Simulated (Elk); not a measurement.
# Cost against accuracy in the optics of BaO

Aim: to see which settings the spectrum of BaO depends on, and what each costs. The cell comes from an older database entry, whose edges can differ from later determinations, mostly by under a per cent.

Main program and level: Elk 11.2.3 (patched build); DFT, LDA, all-electron APW+lo, Dirac cores, scalar-relativistic bands, independent-particle optical response without local fields.

The database entry behind the starting cell differs from later determinations by our own check (about 0.7 % short), so it need not match the best structure at ambient conditions.

**1. Starting point**

Symmetry: Fm-3m, No. 225, cubic system. Conventional cell: a = 5.500 Å, b = 5.500 Å, c = 5.500 Å, α = 90.00°, β = 90.00°, γ = 90.00°. Ba has 6 O at 2.75 Å nearest. Nearest to O lie 6 Ba at 2.75 Å. Farther neighbours and most contacts between anions are not listed.

**2. Ground state**

The self-consistent density comes first; it also tells whether there is a gap, which decides the occupations and the need for a Drude term.

This step: DFT, LDA, all-electron APW+lo, Dirac cores, scalar-relativistic bands, ground state (Elk 11.2.3 (patched build)).

Input file elk.in:

```
tasks
  0
  120

xctype
  3

nempty
  12

lorbcnd
  .true.

rgkmax
  7.0

swidth
  0.0018375

maxscl
  100

epsengy
  1e-05

sppath
  './'

avec
  0.000000000000 5.196746842721 5.196746842721
  5.196746842721 0.000000000000 5.196746842721
  5.196746842721 5.196746842721 0.000000000000

atoms
  2
  'Ba.in'
  1
  0.000000000000 0.000000000000 0.000000000000   0.000 0.000 0.000
  'O.in'
  1
  0.500000000000 0.500000000000 0.500000000000   0.000 0.000 0.000

ngridk
  10 10 10
```

The run is started by

```console
$ OMP_NUM_THREADS=4 elk
```

Numbers of over 12 decimals in the logs are rounded to 6 here.

What it wrote:

```text
┌─────────────────────────┐
│ Elk code version 11.2.3 │
└─────────────────────────┘

All units are atomic (Hartree, Bohr, etc.)

┌─────────────────────────────────────────────────┐
│ Ground-state run starting from atomic densities │
└─────────────────────────────────────────────────┘

Lattice vectors :
   0.000000000       5.196746843       5.196746843
   5.196746843       0.000000000       5.196746843
   5.196746843       5.196746843       0.000000000

Reciprocal lattice vectors :
 -0.6045306321      0.6045306321      0.6045306321
[...]
Charges :
 core                        :    38.00000000
 valence                     :    26.00000000
 interstitial                :    2.658030532
 muffin-tins (core leakage)
  species : 1 (Ba)
   atom 1                    :    53.77566122     (  0.1662722354E-05)
  species : 2 (O)
   atom 1                    :    7.566308251     ( -0.4514295002E-05)
 total in muffin-tins        :    61.34196947
 total calculated charge     :    64.00001330
 total charge                :    64.00000000
 error                       :   0.1329650861E-04

┌──────────────────────────────┐
│ Self-consistent loop stopped │
└──────────────────────────────┘

Wrote STATE.OUT
[key lines of the parts left out:]
total energy                :     -8208.0442943464
```

The job ended after 7.7 s (4 threads of Arm Neoverse V1, shared host; peak memory 0.08 GiB; 23 s of CPU time).

Numbers from this step:

- total energy: -8208 Ha
- Fermi energy: 6.816 eV
- DOS at the Fermi level: 6.48e-9 states/eV/cell
- gap on the k-mesh: 1.813 eV
- direct gap on the mesh: 1.813 eV

There is a gap, 1.81 eV on this mesh (points off the mesh can give less), so no carriers' term is needed.

**3. Independent particles**

With the density converged, the vertical transitions are summed over the zone.

This step: DFT, LDA, all-electron APW+lo, Dirac cores, scalar-relativistic bands, independent-particle optical response without local fields (Elk 11.2.3 (patched build)).

elk.in, as its differences from that of step 2:

```diff
@@ -1,4 +1,6 @@
 tasks
-  0
-  120
+  121
+
+optcomp
+  1 1
 
@@ -17,9 +19,7 @@
 swidth
-  0.0018375
+  0.0055124
 
-maxscl
-  100
-
-epsengy
-  1e-05
+wplot
+  400 100 0
+  0.0 0.58799
```

The run is started by

```console
$ OMP_NUM_THREADS=4 elk
```

What it wrote:

```text
┌─────────────────────────────────┐
│ Elk code version 11.2.3 started │
└─────────────────────────────────┘

┌────────────────────┐
│ Current task : 121 │
└────────────────────┘

Info(dielectric):
 dielectric tensor written to EPSILON_ij.OUT
 optical conductivity written to SIGMA_ij.OUT
 for components
  i = 1, j = 1

┌──────────────────┐
│ Elk code stopped │
└──────────────────┘
```

Elapsed: 1.4 s, on 4 threads; peak memory 0.04 GiB.

This step gave:

| Item | Value |
| --- | --- |
| electronic dielectric constant ε∞, mean over x, y and z (by symmetry where fewer were run) | 4.464 |
| main peak of Im epsilon, first axis | 7.853 eV |

Values under the direct gap are tails of Lorentzian lines. Table of Im ε, E ∥ x by photon energy; read off at these points:

```tsv
photon energy (eV)	Im ε, E ∥ x
0.00	0
0.50	0.0141
1.00	0.0321
1.50	0.0649
2.00	0.228
2.50	0.781
3.00	0.978
3.50	0.869
4.00	1.01
4.50	2.02
5.00	1.88
5.50	2.55
6.00	3.98
6.50	4.48
6.72	4.86
7.00	4.01
7.50	5.62
7.84	5.92
8.00	5.82
8.50	3.93
8.72	4.40
9.00	3.85
9.50	3.18
10.00	2.08
10.50	1.95
11.00	1.99
11.50	1.47
12.00	1.10
12.50	1.04
13.00	1.85
13.50	2.53
14.00	2.93
14.08	3.09
14.50	2.78
15.00	2.92
15.50	2.25
15.80	2.75
```

**4. RPA with local fields**

Local fields let the induced charge screen the field inside the cell, which as a rule lowers ε, most along directions where the density is uneven.

This step: DFT, LDA, all-electron APW+lo, Dirac cores, scalar-relativistic bands, RPA, optical limit (Elk 11.2.3 (patched build)).

elk.in, as its differences from that of step 3:

```diff
@@ -1,3 +1,9 @@
 tasks
-  121
+  320
+
+fxctype
+  1
+
+gmaxrf
+  2.0
```

The run is started by

```console
$ OMP_NUM_THREADS=4 elk
```

What it wrote:

```text
┌─────────────────────────────────┐
│ Elk code version 11.2.3 started │
└─────────────────────────────────┘

┌────────────────────┐
│ Current task : 320 │
└────────────────────┘

Info(tddftlr):
 Dielectric tensor written to EPSILON_TDDFT_ij.OUT
 Inverse written to EPSINV_TDDFT_ij.OUT
 Macroscopic part written to EPSM_TDDFT_ij.OUT
 for components
  i = 1, j = 1

 Faraday angle parameters Δδ and Δβ written to FARADAY.OUT
 MOKE Kerr angle written to KERR_TDDFT.OUT
 Magnetic linear dichroism (MLD) spectrum written to MLD.OUT

 Note that the q-vector is zero and therefore the head of the
 tensor is a 3 × 3 matrix and the wings are 3 × ngrf matrices

┌──────────────────┐
│ Elk code stopped │
└──────────────────┘
```

Run time: 1.7 min. Hardware: 4 threads; peak memory 0.06 GiB.

Read-outs, printed or worked out from the files:

- electronic dielectric constant ε∞, mean over x, y and z (by symmetry where fewer were run): 4.062
- main peak of Im epsilon, first axis: 7.854 eV

The runs together. Table of Im ε by photon energy; read off at these points:

```tsv
photon energy (eV)	base run	RPA with local fields
0.00	0	-
0.50	0.0141	0.0129
1.00	0.0321	0.0293
1.50	0.0649	0.0593
2.00	0.228	0.209
2.50	0.781	0.711
3.00	0.978	0.906
3.50	0.869	0.776
4.00	1.01	0.919
4.50	2.02	1.86
5.00	1.88	1.73
5.50	2.55	2.36
6.00	3.98	3.68
6.50	4.48	4.26
6.72	4.86	4.60
7.00	4.01	3.72
7.50	5.62	5.23
7.84	5.92	5.54
8.00	5.82	5.44
8.50	3.93	3.57
8.72	4.40	3.98
9.00	3.85	3.53
9.50	3.18	2.97
10.00	2.08	1.92
10.50	1.95	1.76
11.00	1.99	1.86
11.50	1.47	1.40
12.00	1.10	1.06
12.50	1.04	0.992
13.00	1.85	1.44
13.50	2.53	1.51
14.00	2.93	1.77
14.08	3.09	1.86
14.50	2.78	1.58
15.00	2.92	1.84
15.50	2.25	1.34
15.80	2.75	1.48
```

ε∞ goes from 4.46 to 4.06 and the main peak stays at 7.85 eV, at 12 times the base run's time with the bands' step included (this step alone took 1.7 min, against 1.4 s).

**5. Bootstrap kernel**

The bootstrap kernel takes its long-range strength from the dielectric function itself, with no typed parameter.

This step: DFT, LDA, all-electron APW+lo, Dirac cores, scalar-relativistic bands, linear-response TDDFT with the bootstrap kernel, optical limit (Elk 11.2.3 (patched build)).

elk.in, as its differences from that of step 4:

```diff
@@ -4,3 +4,3 @@
 fxctype
-  1
+  210
```

The run is started by

```console
$ OMP_NUM_THREADS=4 elk
```

What it wrote:

```text
┌─────────────────────────────────┐
│ Elk code version 11.2.3 started │
└─────────────────────────────────┘

┌────────────────────┐
│ Current task : 320 │
└────────────────────┘
Info(tddftlr): done 10 bootstrap iterations
 head of matrix v⁻¹⸍² f_xc v⁻¹⸍² :   0.1842857351
  multiplied by -4π gives α :   -2.315802846

Info(tddftlr):
 Dielectric tensor written to EPSILON_TDDFT_ij.OUT
 Inverse written to EPSINV_TDDFT_ij.OUT
 Macroscopic part written to EPSM_TDDFT_ij.OUT
 for components
  i = 1, j = 1

 Faraday angle parameters Δδ and Δβ written to FARADAY.OUT
 MOKE Kerr angle written to KERR_TDDFT.OUT
 Magnetic linear dichroism (MLD) spectrum written to MLD.OUT

 Note that the q-vector is zero and therefore the head of the
 tensor is a 3 × 3 matrix and the wings are 3 × ngrf matrices

┌──────────────────┐
│ Elk code stopped │
└──────────────────┘
```

Elapsed: 1.8 min, on 4 threads; peak memory 0.06 GiB; 6.8 min of CPU time.

Numbers from this step:

| Property | Result |
| --- | --- |
| electronic dielectric constant ε∞, mean over x, y and z (by symmetry where fewer were run) | 4.682 |
| main peak of Im epsilon, first axis | 7.444 eV |

The Im ε has structure finer than the step of the table below, so its rows give means over 0.5 eV, whole bins alone (the curve runs from 0.0400 to 16.0 eV). Peaks (eV: height): RPA with local fields 6.72: 4.60, 7.84: 5.54, 14.08: 1.86; bootstrap kernel 4.52: 3.19, 6.00: 6.04, 7.44: 6.07, 14.08: 1.89.

The runs together. Im ε against photon energy; means over each step:

```tsv
photon energy (eV)	RPA with local fields	bootstrap kernel
0.5	0.0130	0.0190
1.0	0.0298	0.0439
1.5	0.0620	0.0935
2.0	0.223	0.350
2.5	0.618	0.971
3.0	0.800	1.23
3.5	0.843	1.33
4.0	1.02	1.64
4.5	1.58	2.56
5.0	1.76	2.95
5.5	2.48	3.95
6.0	3.31	5.27
6.5	4.29	5.75
7.0	3.99	4.90
7.5	4.89	5.65
8.0	5.16	4.84
8.5	3.81	3.48
9.0	3.42	2.98
9.5	2.75	2.38
10.0	1.91	1.72
10.5	1.78	1.66
11.0	1.79	1.66
11.5	1.37	1.26
12.0	1.04	0.994
12.5	1.02	1.02
13.0	1.35	1.38
13.5	1.47	1.51
14.0	1.69	1.73
14.5	1.61	1.64
15.0	1.72	1.70
15.5	1.38	1.36
```

Against “RPA with local fields”: ε∞ goes from 4.06 to 4.68 and the main peak goes from 7.85 to 7.44 eV, at about the same cost with the bands' step included (this step alone took 1.8 min, against 1.7 min).

**6. Ground state with PBE**

The potential changes, so the ground state is converged anew from the last density.

This step: DFT, PBE, all-electron APW+lo, Dirac cores, scalar-relativistic bands, ground state (Elk 11.2.3 (patched build)).

elk.in, as its differences from that of step 5:

```diff
@@ -1,15 +1,7 @@
 tasks
-  320
-
-fxctype
-  210
-
-gmaxrf
-  2.0
-
-optcomp
-  1 1
+  1
+  120
 
 xctype
-  3
+  20
 
@@ -25,7 +17,9 @@
 swidth
-  0.0055124
+  0.0018375
 
-wplot
-  400 100 0
-  0.0 0.58799
+maxscl
+  100
+
+epsengy
+  1e-05
```

The run is started by

```console
$ OMP_NUM_THREADS=4 elk
```

What it wrote:

```text
:     -752.77668173585
 electron-nuclear            :     -18503.673127304
 Hartree                     :      2494.6973600332
 Madelung                    :     -9998.2450861117
 xc potential                :     -267.53342428153
 exchange                    :     -203.54478230696
 correlation                 :     -3.330152
 electron entropic           :    -0.11737757759510E-10
 total energy                :     -8212.7373363143

Density of states at Fermi energy :   0.1707413229E-06
 (states/Hartree/unit cell)

[...]
Charges :
 core                        :    38.00000000
 valence                     :    26.00000000
 interstitial                :    2.615562797
 muffin-tins (core leakage)
  species : 1 (Ba)
   atom 1                    :    53.78326390     (  0.5104377571E-05)
  species : 2 (O)
   atom 1                    :    7.601173301     ( -0.2725914361E-06)
 total in muffin-tins        :    61.38443720
 total calculated charge     :    64.00000568
 total charge                :    64.00000000
 error                       :   0.5684651939E-05

┌──────────────────────────────┐
│ Self-consistent loop stopped │
└──────────────────────────────┘

Wrote STATE.OUT
[key lines of the parts left out:]
total energy                :     -8214.7301050688
```

It took 11 s on 4 threads; peak memory 0.09 GiB.

Numbers from this step:

* total energy: -8215 Ha
* Fermi energy: 7.221 eV
* DOS at the Fermi level: 2.25e-9 states/eV/cell
* gap on the k-mesh: 1.993 eV
* direct gap on the mesh: 1.993 eV

With PBE the gap on the mesh is 1.99 eV, against 1.81 eV in the first ground state.

**7. Functional PBE**

The cell stays as it is, so only the potential changes with the functional.

This step: DFT, PBE, all-electron APW+lo, Dirac cores, scalar-relativistic bands, independent-particle optical response without local fields (Elk 11.2.3 (patched build)).

elk.in, as its differences from that of step 6:

```diff
@@ -1,4 +1,6 @@
 tasks
-  1
-  120
+  121
+
+optcomp
+  1 1
 
@@ -17,9 +19,7 @@
 swidth
-  0.0018375
+  0.0055124
 
-maxscl
-  100
-
-epsengy
-  1e-05
+wplot
+  400 100 0
+  0.0 0.58799
```

The run is started by

```console
$ OMP_NUM_THREADS=4 elk
```

What it wrote:

```text
┌─────────────────────────────────┐
│ Elk code version 11.2.3 started │
└─────────────────────────────────┘

Info(readinput): the functional depends on the density's gradient
 muffin-tin radial points multiplied by    2.00000
 (not where nrmtscf is given)

┌────────────────────┐
│ Current task : 121 │
└────────────────────┘

Info(dielectric):
 dielectric tensor written to EPSILON_ij.OUT
 optical conductivity written to SIGMA_ij.OUT
 for components
  i = 1, j = 1

┌──────────────────┐
│ Elk code stopped │
└──────────────────┘
```

Elapsed: 1.6 s, on 4 threads; peak memory 0.04 GiB; 6.1 s of CPU time.

Numbers from this step:

| Property | Result |
| --- | --- |
| electronic dielectric constant ε∞, mean over x, y and z (by symmetry where fewer were run) | 4.291 |
| main peak of Im epsilon, first axis | 7.896 eV |

The runs together. Table of Im ε by photon energy; read off at these points:

```tsv
photon energy (eV)	base run	functional PBE
0.00	0	0
0.50	0.0141	0.0118
1.00	0.0321	0.0261
1.50	0.0649	0.0490
2.00	0.228	0.117
2.50	0.781	0.489
3.00	0.978	0.813
3.50	0.869	0.749
4.00	1.01	0.971
4.50	2.02	1.17
5.00	1.88	1.51
5.50	2.55	2.66
6.00	3.98	2.69
6.50	4.48	4.40
6.72	4.86	4.60
7.00	4.01	4.26
7.50	5.62	5.61
7.84	5.92	5.88
7.88	5.90	6.01
8.00	5.82	5.80
8.50	3.93	3.97
8.72	4.40	4.23
9.00	3.85	4.04
9.50	3.18	3.21
10.00	2.08	2.05
10.50	1.95	1.78
11.00	1.99	1.90
11.50	1.47	1.46
12.00	1.10	1.03
12.50	1.04	0.893
13.00	1.85	1.27
13.50	2.53	1.64
14.00	2.93	2.27
14.08	3.09	2.37
14.50	2.78	2.91
15.00	2.92	2.81
15.16	2.46	3.04
15.50	2.25	2.30
15.80	2.75	2.38
```

ε∞ goes from 4.46 to 4.29 and the main peak goes from 7.85 to 7.90 eV, at 1.4 times the base run's time with the bands' step included (this step alone took 1.6 s, against 1.4 s).

**8. Ground state with TB-mBJ**

This step: DFT, mBJ, all-electron APW+lo, Dirac cores, scalar-relativistic bands, ground state (Elk 11.2.3 (patched build)).

elk.in, as its differences from that of step 7:

```diff
@@ -1,9 +1,10 @@
 tasks
-  121
-
-optcomp
-  1 1
+  1
+  120
 
 xctype
-  20
+  100 208 12
+
+metagga
+  .true.
 
@@ -19,7 +20,9 @@
 swidth
-  0.0055124
+  0.0018375
 
-wplot
-  400 100 0
-  0.0 0.58799
+maxscl
+  100
+
+epsengy
+  1e-05
```

The run is started by

```console
$ OMP_NUM_THREADS=4 elk
```

What it wrote:

```text
5183686298
 Madelung                    :     -10003.423823748
 xc potential                :     -275.08119376691
 exchange                    :      0.000000
 correlation                 :      0.000000
 electron entropic           :    -0.43887822251002E-11
 total energy                :     -8002.8957302491

Density of states at Fermi energy :   0.5995399561E-07
 (states/Hartree/unit cell)

Estimated indirect band gap :   0.7364403047E-01
 from k-point 31 to k-point 31
Estimated direct band gap   :   0.7364403047E-01
 at k-point 31

[...]
valence                     :    26.00000000
 interstitial                :    2.430972189
 muffin-tins (core leakage)
  species : 1 (Ba)
   atom 1                    :    53.81652480     (  0.4848182648E-05)
  species : 2 (O)
   atom 1                    :    7.752503008     ( -0.2613886307E-07)
 total in muffin-tins        :    61.56902781
 total calculated charge     :    64.00003211
 total charge                :    64.00000000
 error                       :   0.3210636149E-04

Tran-Blaha '09 constant c :    1.353480589

┌──────────────────────────────┐
│ Self-consistent loop stopped │
└──────────────────────────────┘

Wrote STATE.OUT
[key lines of the parts left out:]
total energy                :     -8007.4156459360
```

Wall time 33 s (4 threads); peak memory 0.19 GiB.

Numbers from this step:

| Property | Result |
| --- | --- |
| Fermi energy | 8.085 eV |
| DOS at the Fermi level | 2.00e-9 states/eV/cell |
| gap on the k-mesh | 3.047 eV |
| direct gap on the mesh | 3.047 eV |

With TB-mBJ the gap on the mesh is 3.05 eV, against 1.81 eV in the first ground state.

**9. Functional TB-mBJ**

TB-mBJ opens gaps towards measured values at semilocal cost, and tends to narrow the bands.

This step: DFT, mBJ, all-electron APW+lo, Dirac cores, scalar-relativistic bands, independent-particle optical response without local fields (Elk 11.2.3 (patched build)).

elk.in, as its differences from that of step 8:

```diff
@@ -1,4 +1,6 @@
 tasks
-  1
-  120
+  121
+
+optcomp
+  1 1
 
@@ -20,9 +22,7 @@
 swidth
-  0.0018375
+  0.0055124
 
-maxscl
-  100
-
-epsengy
-  1e-05
+wplot
+  400 100 0
+  0.0 0.58799
```

The run is started by

```console
$ OMP_NUM_THREADS=4 elk
```

What it wrote:

```text
┌─────────────────────────────────┐
│ Elk code version 11.2.3 started │
└─────────────────────────────────┘

Info(readinput): parameters set by metagga option
 lmaxi : 2
 gmaxvr :    16.00000000
 nrmtscf :    3.000000000
 msmgmt : 4
 epspot :    1000000.000
 epsengy :   0.1000000000E-05
 rminall :   0.1000000000E-04

┌────────────────────┐
│ Current task : 121 │
└────────────────────┘

Info(dielectric):
 dielectric tensor written to EPSILON_ij.OUT
 optical conductivity written to SIGMA_ij.OUT
 for components
  i = 1, j = 1

┌──────────────────┐
│ Elk code stopped │
└──────────────────┘
```

The job ended after 1.7 s (4 threads; peak memory 0.05 GiB).

This step gave:

* electronic dielectric constant ε∞, mean over x, y and z (by symmetry where fewer were run): 3.627
* main peak of Im epsilon, first axis: 8.182 eV
* centre of weight of the strongest loss peak in the window: 11.18 eV

TB-mBJ gaps from this build of Elk lie 0.1 to 0.25 eV off published all-electron values in test cases.

The runs together. Im ε against photon energy; read off at these points:

```tsv
photon energy (eV)	base run	functional TB-mBJ
0.00	0	0
0.50	0.0141	0.00551
1.00	0.0321	0.0115
1.50	0.0649	0.0185
2.00	0.228	0.0279
2.50	0.781	0.0426
3.00	0.978	0.0789
3.50	0.869	0.288
4.00	1.01	0.565
4.50	2.02	0.566
5.00	1.88	0.634
5.50	2.55	0.987
6.00	3.98	1.29
6.50	4.48	1.84
6.72	4.86	2.42
7.00	4.01	3.74
7.50	5.62	5.66
7.84	5.92	5.83
8.00	5.82	5.84
8.20	4.74	7.02
8.50	3.93	5.05
8.72	4.40	4.33
9.00	3.85	4.09
9.50	3.18	3.05
10.00	2.08	2.23
10.50	1.95	1.51
11.00	1.99	1.54
11.50	1.47	1.29
12.00	1.10	0.887
12.50	1.04	0.685
13.00	1.85	0.420
13.50	2.53	0.314
14.00	2.93	0.469
14.08	3.09	0.531
14.50	2.78	1.48
15.00	2.92	2.27
15.50	2.25	2.60
15.80	2.75	2.83
```

ε∞ goes from 4.46 to 3.63 and the main peak goes from 7.85 to 8.18 eV, at 3.8 times the base run's time with the bands' step included (this step alone took 1.7 s, against 1.4 s).

(Part 1 of 2 ends here.)

[Machine, clock and banner lines and Python warnings are left out of the logs.]

[Logs are printed without paths, hosts, clocks, repeated set-up lines and the standing remarks that a program may print on its own settings, such as how far it seeks lower states.]

[Hosts, paths, dates, database ids (printed as entryN), source tags and the programs' standing remarks are cut or masked in the printed files.]
